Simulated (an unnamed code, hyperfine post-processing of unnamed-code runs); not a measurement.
# A contact shift by hand: 7Li in Li2MnF5

A spin-polarised calculation (DFT, PBEsol+U, plane-wave PAW, default files (PAW set soft_2), collinear spin, scalar-relativistic; the unnamed code) with all Mn moments parallel (S = 2 each) puts a spin density ρ↑ − ρ↓ of 0.009131 e/Å³, counted along the moments, at one Li nucleus (5 Mn through links of 92 to 98° (3), 106° (1), 127 to 130° (2) and 141° (1)). Take g = 2, spin-only moments and Θ = 0 K (a pure Curie law); γ/2π of 7Li is 16.5483 MHz/T.

**Task.** Find the contact field, the hyperfine constant and the contact shift at 330 K and 290 K, supposing that the crystal is a paramagnet with these local moments at both.

1. A spin density ρ_s carries a moment density μB ρ_s, and the contact field is B_c = (2μ₀/3) μB ρ_s. For 1 e/Å³ that is 7.769 T, so B_c = 0.07094 T.

2. With H = A S·I summed over the ions, A = γB_c/(2πS) = 16.5483 × 0.07094 / 2 = 0.587 MHz.

3. In a field B0 the paramagnet reaches only a fraction of saturation, M/M_sat = g μB (S + 1) B0 / [3 k_B (T − Θ)]. At 330 K this is 4.0710e-03 per tesla, or 4.76 % at 11.7 T.

4. The shift is that fraction of B_c over B0, so B0 drops out: δ = 0.07094 × 4.0710e-03 × 10⁶ = 289 ppm at 330 K.

5. At 290 K it scales by (330 − Θ)/(290 − Θ) = 1.138, to 329 ppm.

6. The sign says that the spin at the nucleus is parallel to the Mn moments, as where half-filled orbitals delocalise onto the site. Over this level and the 2 others of the session's ladder with the same moment and an open gap (any hybrids aside), the field runs from 0.0641 to 0.0976 T. Spin flips in this cell gave a rough Θ of -50 K, not relied on, which would scale the first shift by 0.87. Orbital and pseudocontact parts are not included.

Cost of the run (unnamed code, SCF and fields at the nuclei, PBEsol+U, spin-polarised, Li2MnF5, 16 atoms, k-mesh 6×6×4, cutoff 420 eV): 28 s of wall time on 4 threads of Arm Neoverse V2, shared host.

[Hosts, paths, dates, database ids (printed as entryN), source tags and the programs' standing remarks are cut or masked in the printed files.]
